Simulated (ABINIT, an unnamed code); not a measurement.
# NaHO (P2_1/m): G0W0 with ABINIT, start to end, part 2 of 3

How does a plane-wave GW calculation on NaHO (P2_1/m) run from the first input to the gap?

ABINIT 10.8.3; LDA and many-body steps on it, plane waves. Known limits of the many-body steps: not at the basis limit; coarse k mesh.

So far. Step 2 (Ground state): The gap is direct, at Γ.

## 3. Bands along the symmetry lines

Level of this step: DFT, LDA, plane waves, norm-conserving pseudopotentials (ABINIT).

Levels along a band path, at the cheap level, show where the edges lie and whether the meshes to come will hold them.

run.abi

```
acell 3*1.0 Angstrom
rprim 
  3.377892849400 0.000000000000 0.000000000000
  0.000000000000 3.372063600000 0.000000000000
  -1.555168605400 0.000000000000 5.386956247000
ntypat 3
znucl 11 1 8
natom 6
typat 1 1 2 2 3 3
xred 
  0.667027160000 0.250000000000 0.818371550000
  0.332972840000 0.750000000000 0.181628450000
  0.959471820000 0.250000000000 0.419055050000
  0.040528180000 0.750000000000 0.580944950000
  0.146226840000 0.750000000000 0.759474810000
  0.853773160000 0.250000000000 0.240525190000
pp_dirpath "pseudos"
pseudos "Na.upf, H.upf, O.upf"
ecut 38
iscf -2
irdden 1
kptopt 0
nkpt 81
kpt 
  0.00000000 0.00000000 0.00000000
  0.00000000 0.06250000 0.00000000
  0.00000000 0.12500000 0.00000000
  0.00000000 0.18750000 0.00000000
  0.00000000 0.25000000 0.00000000
  0.00000000 0.31250000 0.00000000
  0.00000000 0.37500000 0.00000000
  0.00000000 0.43750000 0.00000000
  0.00000000 0.50000000 0.00000000
  0.00000000 0.50000000 0.06250000
  0.00000000 0.50000000 0.12500000
  0.00000000 0.50000000 0.18750000
  0.00000000 0.50000000 0.25000000
  0.00000000 0.50000000 0.31250000
  0.00000000 0.50000000 0.37500000
  0.00000000 0.50000000 0.43750000
  0.00000000 0.50000000 0.50000000
  0.00000000 0.43750000 0.50000000
  0.00000000 0.37500000 0.50000000
  0.00000000 0.31250000 0.50000000
  0.00000000 0.25000000 0.50000000
  0.00000000 0.18750000 0.50000000
  0.00000000 0.12500000 0.50000000
  0.00000000 0.06250000 0.50000000
  0.00000000 0.00000000 0.50000000
  0.00000000 0.00000000 0.43750000
  0.00000000 0.00000000 0.37500000
  0.00000000 0.00000000 0.31250000
  0.00000000 0.00000000 0.25000000
  0.00000000 0.00000000 0.18750000
  0.00000000 0.00000000 0.12500000
  0.00000000 0.00000000 0.06250000
  0.00000000 0.00000000 0.00000000
  -0.06250000 0.00000000 0.06250000
  -0.12500000 0.00000000 0.12500000
  -0.18750000 0.00000000 0.18750000
  -0.25000000 0.00000000 0.25000000
  -0.31250000 0.00000000 0.31250000
  -0.37500000 0.00000000 0.37500000
  -0.43750000 0.00000000 0.43750000
  -0.50000000 0.00000000 0.50000000
  -0.50000000 0.06250000 0.50000000
  -0.50000000 0.12500000 0.50000000
  -0.50000000 0.18750000 0.50000000
  -0.50000000 0.25000000 0.50000000
  -0.50000000 0.31250000 0.50000000
  -0.50000000 0.37500000 0.50000000
  -0.50000000 0.43750000 0.50000000
  -0.50000000 0.50000000 0.50000000
  -0.43750000 0.50000000 0.43750000
  -0.37500000 0.50000000 0.37500000
  -0.31250000 0.50000000 0.31250000
  -0.25000000 0.50000000 0.25000000
  -0.18750000 0.50000000 0.18750000
  -0.12500000 0.50000000 0.12500000
  -0.06250000 0.50000000 0.06250000
  0.00000000 0.50000000 0.00000000
  -0.06250000 0.50000000 0.00000000
  -0.12500000 0.50000000 0.00000000
  -0.18750000 0.50000000 0.00000000
  -0.25000000 0.50000000 0.00000000
  -0.31250000 0.50000000 0.00000000
  -0.37500000 0.50000000 0.00000000
  -0.43750000 0.50000000 0.00000000
  -0.50000000 0.50000000 0.00000000
  -0.50000000 0.43750000 0.00000000
  -0.50000000 0.37500000 0.00000000
  -0.50000000 0.31250000 0.00000000
  -0.50000000 0.25000000 0.00000000
  -0.50000000 0.18750000 0.00000000
  -0.50000000 0.12500000 0.00000000
  -0.50000000 0.06250000 0.00000000
  -0.50000000 0.00000000 0.00000000
  -0.43750000 0.00000000 0.00000000
  -0.37500000 0.00000000 0.00000000
  -0.31250000 0.00000000 0.00000000
  -0.25000000 0.00000000 0.00000000
  -0.18750000 0.00000000 0.00000000
  -0.12500000 0.00000000 0.00000000
  -0.06250000 0.00000000 0.00000000
  0.00000000 0.00000000 0.00000000
istwfk *1
nband 23
nbdbuf 2
tolwfr 1e-08
nstep 40
prtwf 0
prtvol 0
indata_prefix "in"
outdata_prefix "out"
tmpdata_prefix "tmp"
```

The run is started by

```
$ OMP_NUM_THREADS=1 mpirun -n 4 abinit run.abi > log
```

Numbers of over 12 decimals in the logs are rounded to 6 here.

Output:

```text
.Version 10.8.3 of ABINIT. v10.8.2 released Aug 2026.

 Symmetries : space group P2_1/m (# 11); Bravais mP (primitive monocl.)
[... echo of the input left out ...]
== DATASET  1 ==================================================================
-   mpi_nproc: 4, omp_nthreads: 1 (-1 if OMP is not activated)

--- !DatasetInfo
iteration_state: {dtset: 1, }
dimensions: {natom: 6, nkpt: 81, mband: 23, nsppol: 1, nspinor: 1, nspden: 1, mpw: 4666, }
cutoff_energies: {ecut:  38.0, pawecutdg:  -1.0, }
electrons: {nelect:   3.20000000E+01, charge:   0.00000000E+00, occopt:   1.00000000E+00, tsmear:   1.00000000E-02, }

 Real(R)+Recip(G) space primitive vectors, cartesian coordinates (Bohr,Bohr^-1):
 R(1)=  6.3832924  0.0000000  0.0000000  G(1)=  0.1566590  0.0000000  0.0452261
 R(2)=  0.0000000  6.3722767  0.0000000  G(2)=  0.0000000  0.1569298  0.0000000
 R(3)= -2.9388427  0.0000000 10.1798720  G(3)=  0.0000000  0.0000000  0.0982331
 Unit cell volume ucvol=  4.1407754E+02 bohr^3
 Angles (23,13,12)=  9.00000000E+01  1.06102981E+02  9.00000000E+01 degrees

 getcut: wavevector=  0.0000  0.0000  0.0000  ngfft=  36  36  60
         ecut(hartree)=     38.000   => boxcut(ratio)=   2.03246

--- Pseudopotential description ------------------------------------------------
- Na Generated using ONCVPSP code by D. R. Hamann
- 11.00000   9.00000  180309                  znucl, zion, pspdat
12 -1012 1 -1 1968                            pspcod,pspxc,lmax,lloc,mmax
     nproj     2     2     0
  pspatm : epsatm=    9.37365322
         --- l  ekb(1:nproj) -->
             0    2.664741   -0.674314
             1   -6.796556   -2.419774
 pspatm: atomic psp has been read  and splines computed

- H Generated using ONCVPSP code by D. R. Hamann
-  1.00000   1.00000  180309                  znucl, zion, pspdat
12 -1012 1 -1 1180                            pspcod,pspxc,lmax,lloc,mmax
     nproj     2     1     0
  pspatm : epsatm=    0.35439867
         --- l  ekb(1:nproj) -->
             0   -1.665338   -0.519510
             1   -0.275071
 pspatm: atomic psp has been read  and splines computed

- O Generated using ONCVPSP code by D. R. Hamann
-  8.00000   6.00000  201201                  znucl, zion, pspdat
12 -1012 2 -1 926                             pspcod,pspxc,lmax,lloc,mmax
     nproj     2     2     1
  pspatm : epsatm=    6.27558587
         --- l  ekb(1:nproj) -->
[...]
2   -1.033686
 pspatm: atomic psp has been read  and splines computed

--------------------------------------------------------------------------------

================================================================================
 prteigrs : about to open file out_EIG
 Non-SCF case, kpt    1 (  0.00000  0.00000  0.00000), residuals and eigenvalues=
  4.50E-09  6.48E-09  7.19E-09  2.58E-09  1.97E-09  4.24E-09  2.17E-09  2.22E-09
[...]
-3.2263E-02 -2.3085E-02 -2.0818E-02 -1.3076E-02  9.4708E-02  3.0014E-01
  3.1033E-01  3.8618E-01  4.0463E-01  5.0086E-01  5.1476E-01

--- !ResultsGS
iteration_state: {dtset: 1, }
comment   : Summary of ground state results
lattice_vectors:
- [  6.3832924,   0.0000000,   0.0000000, ]
- [  0.0000000,   6.3722767,   0.0000000, ]
- [ -2.9388427,   0.0000000,  10.1798720, ]
lattice_lengths: [   6.38329,    6.37228,   10.59559, ]
lattice_angles: [ 90.000, 106.103,  90.000, ] # degrees, (23, 13, 12)
lattice_volume:   4.1407754E+02
convergence: {deltae:  0.000E+00, res2:  0.000E+00, residm:  9.972E-09, diffor:  0.000E+00, }
etotal    :  -1.25528885E+02
entropy   :   0.00000000E+00
fermie    :  -1.30759379E-02
cartesian_stress_tensor: null
pressure_GPa: null
xred      :
- [  6.6703E-01,   2.5000E-01,   8.1837E-01, Na]
- [  3.3297E-01,   7.5000E-01,   1.8163E-01, Na]
- [  9.5947E-01,   2.5000E-01,   4.1906E-01,  H]
- [  4.0528E-02,   7.5000E-01,   5.8094E-01,  H]
- [  1.4623E-01,   7.5000E-01,   7.5947E-01,  O]
- [  8.5377E-01,   2.5000E-01,   2.4053E-01,  O]
cartesian_forces: null
force_length_stats: {min: null, max: null, mean: null, }

 Integrated electronic density in atomic spheres:
 ------------------------------------------------
 Atom  Sphere_radius  Integrated_density
[...]
================================================================================

 ----iterations are completed or convergence reached----

 Mean square residual over all n,k,spin=   41.062E-10; max=  99.725E-10
 reduced coordinates (array xred) for    6 atoms
[...]
0.146226840000      0.750000000000      0.759474810000
       0.853773160000      0.250000000000      0.240525190000

 cartesian coordinates (angstrom) at end:
    1      0.980441     0.843016     4.408532
    2      0.842284     2.529048     0.978425
    3      2.589292     0.843016     2.257431
    4     -0.766567     2.529048     3.129525
    5     -0.687173     2.529048     4.091258
    6      2.509897     0.843016     1.295699
 length scales=  1.889726125908  1.889726125908  1.889726125908 bohr
              =  1.000000000000  1.000000000000  1.000000000000 angstroms
 prteigrs : about to open file out_EIG
 Eigenvalues (hartree) for nkpt=  81  k points:
 kpt#   1, nband= 23, wtk=  1.00000, kpt=  0.0000  0.0000  0.0000 (reduced coord)
[...]
kpt#   2, nband= 23, wtk=  1.00000, kpt=  0.0000  0.0625  0.0000 (reduced coord)
[...]
kpt#   3, nband= 23, wtk=  1.00000, kpt=  0.0000  0.1250  0.0000 (reduced coord)
[...]
kpt#  80, nband= 23, wtk=  1.00000, kpt= -0.0625  0.0000  0.0000 (reduced coord)
[...]
0.09908    0.30031    0.31085    0.38598    0.40132    0.50254    0.51597
 kpt#  81, nband= 23, wtk=  1.00000, kpt=  0.0000  0.0000  0.0000 (reduced coord)
  -1.78820   -1.78750   -0.78296   -0.77995   -0.77745   -0.77732   -0.77542   -0.77516
  -0.64363   -0.62002   -0.21242   -0.14578   -0.03226   -0.02308   -0.02082   -0.01308
   0.09471    0.30014    0.31033    0.38618    0.40463    0.50086    0.51476

== END DATASET(S) ==============================================================
================================================================================

 -outvars: echo values of variables after computation  --------
            nband          23
             nkpt          81
          spgroup          11
 [... the other variables as echoed above ...]

 Calculation completed.
```

This step gave:

| Property | Result |
| --- | --- |
| gap | 2.933 eV |
| k of the valence top | 0, 0, 0 |
| k of the conduction bottom | 0, 0, 0 |
| least direct gap | 2.933 eV |

The gap is 2.933 eV, as in the run before at this level.

Electronic bands along the path, in eV, zero at the top of the highest filled band:

| point | band 13 | band 14 | band 15 | band 16 | band 17 | band 18 | band 19 | band 20 |
| --- | --- | --- | --- | --- | --- | --- | --- | --- |
| Γ | -0.52 | -0.27 | -0.21 | 0.00 | 2.93 | 8.52 | 8.80 | 10.86 |
| halfway | -1.20 | -1.04 | -0.25 | -0.21 | 4.31 | 8.79 | 8.99 | 10.55 |
| Z | -1.78 | -1.78 | -0.22 | -0.22 | 6.60 | 6.60 | 9.66 | 9.66 |
| halfway | -1.60 | -1.60 | -0.22 | -0.22 | 6.45 | 6.45 | 9.62 | 9.62 |
| D | -1.42 | -1.42 | -0.22 | -0.22 | 6.30 | 6.30 | 9.57 | 9.57 |
| halfway | -0.93 | -0.91 | -0.37 | -0.09 | 4.92 | 7.10 | 9.08 | 10.80 |
| B | -0.44 | -0.37 | -0.18 | -0.03 | 4.11 | 6.53 | 10.02 | 10.30 |
| halfway | -0.46 | -0.38 | -0.10 | -0.07 | 3.44 | 7.41 | 9.49 | 10.58 |
| Γ | -0.52 | -0.27 | -0.21 | 0.00 | 2.93 | 8.52 | 8.80 | 10.86 |
| halfway | -1.31 | -0.79 | -0.48 | -0.04 | 4.34 | 8.01 | 9.35 | 10.05 |
| A | -2.02 | -1.28 | -0.42 | -0.09 | 6.15 | 6.64 | 9.12 | 10.17 |
| halfway | -1.74 | -1.24 | -0.86 | -0.64 | 7.07 | 7.11 | 9.45 | 10.00 |
| E | -1.43 | -1.43 | -1.05 | -1.05 | 8.32 | 8.32 | 8.72 | 8.72 |
| halfway | -1.56 | -1.56 | -0.71 | -0.71 | 7.10 | 7.10 | 9.86 | 9.86 |
| Z | -1.78 | -1.78 | -0.22 | -0.22 | 6.60 | 6.60 | 9.66 | 9.66 |
| halfway | -1.54 | -1.54 | -0.72 | -0.72 | 7.08 | 7.08 | 9.75 | 9.75 |
| C2 | -1.41 | -1.41 | -1.03 | -1.03 | 8.27 | 8.27 | 8.47 | 8.47 |
| halfway | -1.63 | -1.34 | -0.85 | -0.64 | 7.06 | 7.13 | 9.29 | 9.83 |
| Y2 | -1.86 | -1.43 | -0.41 | -0.10 | 6.24 | 6.68 | 9.21 | 10.07 |
| halfway | -1.23 | -0.86 | -0.47 | -0.05 | 4.32 | 8.10 | 9.34 | 9.96 |
| Γ | -0.52 | -0.27 | -0.21 | 0.00 | 2.93 | 8.52 | 8.80 | 10.86 |

## 4. Empty states on the mesh, 4×4×2 mesh, 207 bands

The sums over transitions need many empty states on a uniform mesh; this step solves for them.

run.abi

```
acell 3*1.0 Angstrom
rprim 
  3.377892849400 0.000000000000 0.000000000000
  0.000000000000 3.372063600000 0.000000000000
  -1.555168605400 0.000000000000 5.386956247000
ntypat 3
znucl 11 1 8
natom 6
typat 1 1 2 2 3 3
xred 
  0.667027160000 0.250000000000 0.818371550000
  0.332972840000 0.750000000000 0.181628450000
  0.959471820000 0.250000000000 0.419055050000
  0.040528180000 0.750000000000 0.580944950000
  0.146226840000 0.750000000000 0.759474810000
  0.853773160000 0.250000000000 0.240525190000
pp_dirpath "pseudos"
pseudos "Na.upf, H.upf, O.upf"
ecut 38
ngkpt 4 4 2
nshiftk 1
shiftk 0 0 0
kptopt 1
chksymbreak 0
irdden 1
istwfk *1
nband 207
prtvol 0
optdriver 6
gwr_task "HDIAGO"
paral_kgb 0
occopt 1
indata_prefix "in"
outdata_prefix "out"
tmpdata_prefix "tmp"
```

Output:

```text
[banner, memory and clock lines left out]
.Version 10.8.3 of ABINIT. v10.8.2 released Aug 2026.

 Symmetries : space group P2_1/m (# 11); Bravais mP (primitive monocl.)
[... echo of the input left out ...]
== DATASET  1 ==================================================================
-   mpi_nproc: 4, omp_nthreads: 1 (-1 if OMP is not activated)

--- !DatasetInfo
iteration_state: {dtset: 1, }
dimensions: {natom: 6, nkpt: 18, mband: 207, nsppol: 1, nspinor: 1, nspden: 1, mpw: 4656, }
cutoff_energies: {ecut:  38.0, pawecutdg:  -1.0, }
electrons: {nelect:   3.20000000E+01, charge:   0.00000000E+00, occopt:   1.00000000E+00, tsmear:   1.00000000E-02, }

.Using double precision arithmetic; gwpc =  8

- Reading GS density from: in_DEN

--- Pseudopotential description ------------------------------------------------
- Na Generated using ONCVPSP code by D. R. Hamann
- 11.00000   9.00000  180309                  znucl, zion, pspdat
12 -1012 1 -1 1968                            pspcod,pspxc,lmax,lloc,mmax
     nproj     2     2     0
  pspatm : epsatm=    9.37365322
         --- l  ekb(1:nproj) -->
             0    2.664741   -0.674314
             1   -6.796556   -2.419774
 pspatm: atomic psp has been read  and splines computed

- H Generated using ONCVPSP code by D. R. Hamann
-  1.00000   1.00000  180309                  znucl, zion, pspdat
12 -1012 1 -1 1180                            pspcod,pspxc,lmax,lloc,mmax
     nproj     2     1     0
  pspatm : epsatm=    0.35439867
         --- l  ekb(1:nproj) -->
             0   -1.665338   -0.519510
             1   -0.275071
 pspatm: atomic psp has been read  and splines computed

- O Generated using ONCVPSP code by D. R. Hamann
-  8.00000   6.00000  201201                  znucl, zion, pspdat
12 -1012 2 -1 926                             pspcod,pspxc,lmax,lloc,mmax
     nproj     2     2     1
  pspatm : epsatm=    6.27558587
         --- l  ekb(1:nproj) -->
             0    6.026028    0.816167
             1   -4.798959   -1.172522
             2   -1.033686
 pspatm: atomic psp has been read  and splines computed

   1.02423282E+03                                ecore*ucvol(ha*bohr**3)

 Total charge density [el/Bohr^3]
)     Maximum=    2.6929E+00  at reduced coord.    0.6111    0.2500    0.8333
)     Minimum=    2.0047E-03  at reduced coord.    0.5000    0.5833    0.4833
   Integrated=    3.2000E+01

 === KS gaps after direct diagonalization ===
 Direct band gap semiconductor
 Fundamental gap:     2.933 (eV)
   VBM:    -0.356 (eV) at k: [ 0.0000E+00,  0.0000E+00,  0.0000E+00]
   CBM:     2.577 (eV) at k: [ 0.0000E+00,  0.0000E+00,  0.0000E+00]
 Direct gap:         2.933 (eV) at k: [ 0.0000E+00,  0.0000E+00,  0.0000E+00]

== END DATASET(S) ==============================================================

 -outvars: echo values of variables after computation  --------
           etotal      0.0000000000E+00
            nband         207
             nkpt          18
          spgroup          11
 [... the other variables as echoed above ...]

 Calculation completed.
```

Numbers from this step:

```yaml
gap: 2.933 eV
k_of_the_valence_top: 0, 0, 0
k_of_the_conduction_bottom: 0, 0, 0
least_direct_gap: 2.933 eV
k_points_computed: 18
lowest_point_of_the_top_converged_band_above_the_valence_top: 113.3583 eV
```

On this mesh the gap is 2.933 eV.

## 5. Screening, 4×4×2 mesh, 199 bands, screening to 217.7 eV

The RPA dielectric matrix is built and inverted for each q.

This step: RPA screening on LDA, plane waves, norm-conserving pseudopotentials.

run.abi, as its differences from that of step 4:

```diff
@@ -24,10 +24,11 @@
 chksymbreak 0
-irdden 1
 istwfk *1
-nband 207
-prtvol 0
-optdriver 6
-gwr_task "HDIAGO"
-paral_kgb 0
 occopt 1
+irdwfk 1
+optdriver 3
+nband 199
+ecuteps 8
+inclvkb 2
+awtr 1
+symchi 1
 indata_prefix "in"
```

Output:

```text
.Version 10.8.3 of ABINIT. v10.8.2 released Aug 2026.

 Symmetries : space group P2_1/m (# 11); Bravais mP (primitive monocl.)
[... echo of the input left out ...]
== DATASET  1 ==================================================================
-   mpi_nproc: 4, omp_nthreads: 1 (-1 if OMP is not activated)

--- !DatasetInfo
iteration_state: {dtset: 1, }
dimensions: {natom: 6, nkpt: 18, mband: 199, nsppol: 1, nspinor: 1, nspden: 1, mpw: 4656, }
cutoff_energies: {ecut:  38.0, pawecutdg:  -1.0, }
electrons: {nelect:   3.20000000E+01, charge:   0.00000000E+00, occopt:   1.00000000E+00, tsmear:   1.00000000E-02, }

 SCREENING: Calculation of the susceptibility and dielectric matrices

 Based on a program developped by R.W. Godby, V. Olevano, G. Onida, and L. Reining.
 Incorporated in ABINIT by V. Olevano, G.-M. Rignanese, and M. Torrent.
.Using double precision arithmetic ; gwpc =  8

[... cell and pseudopotentials left out ...]
--------------------------------------------------------------------------------

 ==== K-mesh for the wavefunctions ====
 Number of points in the irreducible wedge :    18
[... list of points left out ...]
 Together with  4 symmetry operations and time-reversal symmetry
 yields    32 points in the full Brillouin Zone.

 ==== Q-mesh for the screening function ====
 Number of points in the irreducible wedge :    18
[... list of points left out ...]
 Together with  4 symmetry operations and time-reversal symmetry
 yields    32 points in the full Brillouin Zone.

 setmesh: FFT mesh size selected  =    30x   30x   45
          total number of points  =        40500

 vcoul_init : cutoff-mode = AUXILIARY_FUNCTION
 q-points for optical limit:   1
     1)      0.000010    0.000020    0.000030

- screening: taking advantage of time-reversal symmetry
- Maximum band index for partially occupied states nbvw = 16
- Remaining bands to be divided among processors   nbcw = 183
- Number of bands treated by each node ~45

 Number of electrons calculated from density =   32.0000; Expected =   32.0000
 average of density, n =  0.077280
 r_s =    1.4564
 omega_plasma =   26.8157 [eV]

 calculating chi0 at frequencies [eV] :
  1    0.000000E+00    0.000000E+00
  2    0.000000E+00    2.681574E+01

--------------------------------------------------------------------------------
  q-point number  1        q = ( 0.000000, 0.000000, 0.000000) [r.l.u.]
--------------------------------------------------------------------------------
[... chi0 elements left out ...]
 For q-point:  0.000010 0.000020 0.000030
  dielectric constant =   2.3954
  dielectric constant without local fields =   2.6493

  Average fulfillment of the sum rule on Im[epsilon] for q-point    1 :     69.59  [%]
[... wings left out ...]
  q-point number  2        q = ( 0.250000, 0.000000, 0.000000) [r.l.u.]
--------------------------------------------------------------------------------
[... chi0 elements left out ...]
  Average fulfillment of the sum rule on Im[epsilon] for q-point    2 :     76.12  [%]

 [... 16 further q-points ...]
```

Numbers from this step:

```
ε∞ with local fields, on this mesh, along the program's q direction : 2.395
the same without local fields                                       : 2.649
plasma frequency                                                    : 26.82 eV
plane waves in the screening matrix                                 : 431
```

Local fields lower ε∞ by 10 %. On a Γ-centred mesh this coarse the value itself is usually too large, while a short band sum pulls it down.

[end of part 2 of 3]

[Paths, hosts, dates, memory and timing lines, banners, echoed tables and standing remarks are left out of the program output.]

[Logs are printed without paths, hosts, clocks, repeated set-up lines and the standing remarks that a program may print on its own settings, such as how far it seeks lower states.]

[Runs of the session that timed out or met a known fault of the program may be left out.]

[Hosts, paths, dates, database ids (printed as entryN), source tags and the programs' standing remarks are cut or masked in the printed files.]

[G0W0 gaps are taken among the corrected bands and points alone; a level outside them can change the order at an edge.]

[Where the unnamed code stands beside ABINIT at settings called matched, ABINIT's density can come from a denser mesh and the files from another edition; pairs whose starting gaps differed by over 0.03 eV were left out, so agreement reads better than it is.]
